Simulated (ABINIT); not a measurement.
# PtSe2 (P-3m1): G0W0 with and without spin-orbit coupling, part 2 of 2

Aim: spinor G0W0 for PtSe2 (P-3m1) beside the scalar-relativistic result.

ABINIT 10.8.3; PBE and many-body steps on it, plane waves. Known limits of the many-body steps: not at the basis limit; screening head approximate; no spin polarisation; d states lean on the start; no spin-orbit coupling in some runs; coarse k mesh.

So far. Step 4 (Scalar-relativistic): The gap on the mesh goes from 0.74 eV to 1.50 eV, a correction of +0.75 eV. Step 5 (Empty states on the mesh, 3×3×2 mesh, 208 bands): On this mesh the gap is 0.672 eV.

### Step 7. With spin-orbit coupling

This step: G0W0 on PBE with spin-orbit coupling, plane waves, norm-conserving pseudopotentials.

Contents of run.abi:

```
acell 3*1.0 Angstrom
rprim 
  3.717306547987 0.000000000003 0.000000000000
  -1.858653273996 3.219281904210 0.000000000000
  0.000000000000 0.000000000000 5.820074020000
ntypat 2
znucl 78 34
natom 3
typat 1 2 2
xred 
  0.000000000000 0.000000000000 0.000000000000
  0.666666666667 0.333333333333 0.774611840000
  0.333333333333 0.666666666667 0.225388160000
pp_dirpath "pseudos"
pseudos "Pt.upf, Se.upf"
ecut 48
nspinor 2
ngkpt 3 3 2
nshiftk 1
shiftk 0 0 0
kptopt 1
chksymbreak 0
istwfk *1
occopt 1
irdwfk 1
optdriver 4
nband 190
gwcalctyp 0
ecutsigx 48
symsigma 0
nkptgw 3
kptgw 
  0.0000000000 0.0000000000 0.0000000000
  0.3333333333 0.3333333333 0.0000000000
  0.3333333333 0.0000000000 0.5000000000
bdgw 
  63 70
  63 70
  63 70
ecuteps 4.4
irdscr 1
ppmodel 1
indata_prefix "in"
outdata_prefix "out"
tmpdata_prefix "tmp"
```

Run with:

```bash
$ OMP_NUM_THREADS=1 mpirun -n 4 abinit run.abi > log
```

Numbers of over 12 decimals in the logs are rounded to 6 here.

Output:

```text
.Version 10.8.3 of ABINIT. v10.8.2 released Aug 2026.

 Symmetries : space group P-3 m 1 (#164); Bravais hP (primitive hexag.)
[... echo of the input left out ...]
== DATASET  1 ==================================================================
-   mpi_nproc: 4, omp_nthreads: 1 (-1 if OMP is not activated)

--- !DatasetInfo
iteration_state: {dtset: 1, }
dimensions: {natom: 3, nkpt: 6, mband: 190, nsppol: 1, nspinor: 2, nspden: 1, mpw: 7482, }
cutoff_energies: {ecut:  48.0, pawecutdg:  -1.0, }
electrons: {nelect:   6.60000000E+01, charge:   0.00000000E+00, occopt:   1.00000000E+00, tsmear:   1.00000000E-02, }

 SIGMA: Calculation of the GW corrections

 Based on a program developped by R.W. Godby, V. Olevano, G. Onida, and L. Reining.
 Incorporated in ABINIT by V. Olevano, G.-M. Rignanese, and M. Torrent.
.Using double precision arithmetic ; gwpc =  8

[... cell and pseudopotentials left out ...]
--------------------------------------------------------------------------------

 ==== K-mesh for the wavefunctions ====
 Number of points in the irreducible wedge :     6
[... list of points left out ...]
 Together with 12 symmetry operations and time-reversal symmetry
 yields    18 points in the full Brillouin Zone.

 ==== Q-mesh for screening function ====
 Number of points in the irreducible wedge :     6
[... list of points left out ...]
 Together with 12 symmetry operations and time-reversal symmetry
 yields    18 points in the full Brillouin Zone.

 vcoul_init : cutoff-mode = AUXILIARY_FUNCTION
 q-points for optical limit:   1
     1)      0.000010    0.000020    0.000030
 setmesh: FFT mesh size selected  =    40x   40x   72
          total number of points  =       115200

 Number of electrons calculated from density =   66.0000; Expected =   66.0000
[...]
number of plane-waves for wavefunctions          7415
 number of bands                                   190
 number of q-points in IBZ                           6
 number of frequencies                               2
 number of real frequencies                          1
 number of imag frequencies                          1

 matrix elements of self-energy operator (all in [eV])

 Perturbative Calculation

--- !SelfEnergy_ee
iteration_state: {dtset: 1, }
kpoint     : [   0.000,    0.000,    0.000, ]
spin       : 1
KS_gap     :    2.175
QP_gap     :    3.086
Delta_QP_KS:    0.910
data: !SigmaeeData |
     Band     E0 <VxcDFT>   SigX SigC(E0)      Z dSigC/dE  Sig(E)    E-E0       E
       63   6.656 -15.082 -16.596   1.619   0.804  -0.243 -14.998   0.084   6.740
       64   6.656 -15.082 -16.596   1.619   0.804  -0.243 -14.998   0.084   6.740
       65   7.048 -14.744 -15.733   1.165   0.803  -0.246 -14.603   0.141   7.189
[...]
--- !SelfEnergy_ee
iteration_state: {dtset: 1, }
kpoint     : [   0.333,    0.333,    0.000, ]
spin       : 1
KS_gap     :    2.019
QP_gap     :    2.531
Delta_QP_KS:    0.512
data: !SigmaeeData |
     Band     E0 <VxcDFT>   SigX SigC(E0)      Z dSigC/dE  Sig(E)    E-E0       E
[...]
--- !SelfEnergy_ee
iteration_state: {dtset: 1, }
kpoint     : [   0.333,    0.000,    0.500, ]
spin       : 1
KS_gap     :    2.018
QP_gap     :    2.783
Delta_QP_KS:    0.765
data: !SigmaeeData |
     Band     E0 <VxcDFT>   SigX SigC(E0)      Z dSigC/dE  Sig(E)    E-E0       E
[...]
69   8.822 -17.028 -13.251  -2.507   0.804  -0.245 -16.007   1.020   9.843
       70   8.822 -17.028 -13.251  -2.507   0.804  -0.245 -16.007   1.020   9.843

== END DATASET(S) ==============================================================
================================================================================

 -outvars: echo values of variables after computation  --------
           etotal      0.0000000000E+00
            nband         190
             nkpt           6
          spgroup         164
 [... the other variables as echoed above ...]

 Calculation completed.
```

It took 4.4 min on 4 MPI ranks of Arm Neoverse N1, shared host; peak memory 2.5 GiB.

This step gave:

```yaml
g0w0_gap_on_the_points_computed: 1.417 eV
starting_gap_on_the_mesh: 0.6718 eV
k_of_the_valence_top: 0, 0, 0
k_of_the_conduction_bottom: 0.3333, 0.3333, 0
z_at_the_valence_top: 0.803
z_at_the_conduction_bottom: 0.807
least_direct_g0w0_gap_on_the_computed_points: 2.531 eV
```

Against G0W0 in ABINIT (3×3×2 mesh, 95 bands, screening to 119.7 eV, Godby-Needs plasmon pole), the gap moves by −0.079 eV.

### Step 8. The runs together

Times are wall times on 4 MPI ranks of Arm Neoverse N1, shared host, good to a factor of about two. A run's time includes the screening step that it read.

```csv
run,mesh,bands,screening cutoff (eV),DFT gap (eV),gap on the mesh (eV),direct (eV),ε∞ used,time
scalar-relativistic,3×3×2,95,119.7,0.743,1.496,2.720,12.01,58 s
with spin-orbit coupling,3×3×2,190,119.7,0.672,1.417,2.531,11.99,9.7 min
```

### Step 9. Summary of results

* scalar-relativistic: 1.496 eV
* with spin-orbit coupling: 1.417 eV
* known limits: not at the basis limit; screening head approximate; no spin polarisation; d states lean on the start; no spin-orbit coupling in some runs; coarse k mesh

What this shows: With spin-orbit coupling: −0.079 eV against scalar-relativistic, −0.071 eV of it in the start. Bands and cutoff are finite, so the gap is not at the basis limit. The miss can reach some tenths of an eV and take either sign; the mesh is an error of its own. In the G0W0 runs levels were corrected at 3 k points alone, so a gap called «on the mesh» is the least over those, and an edge elsewhere would be missed. The 3×3×2 mesh is coarse for this cell, which bears on the long-range parts of exchange and screening. The long-wavelength limit of the screening leaves out the non-local commutator, which shifts ε∞. The runs have no spin polarisation. For a closed low-spin shell that is the natural state; where a d or f shell is open it is a constraint, and the gap is then not the crystal's own. With d states at the gap, one-shot GW leans hard on its start.

[Paths, hosts, dates, memory and timing lines, banners, echoed tables and standing remarks are left out of the program output.]

[Logs are printed without paths, hosts, clocks, repeated set-up lines and the standing remarks that a program may print on its own settings, such as how far it seeks lower states.]

[Runs of the session that timed out or met a known fault of the program may be left out.]

[Hosts, paths, dates, database ids (printed as entryN), source tags and the programs' standing remarks are cut or masked in the printed files.]

[G0W0 gaps are taken among the corrected bands and points alone; a level outside them can change the order at an edge.]

[Where the unnamed code stands beside ABINIT at settings called matched, ABINIT's density can come from a denser mesh and the files from another edition; pairs whose starting gaps differed by over 0.03 eV were left out, so agreement reads better than it is.]
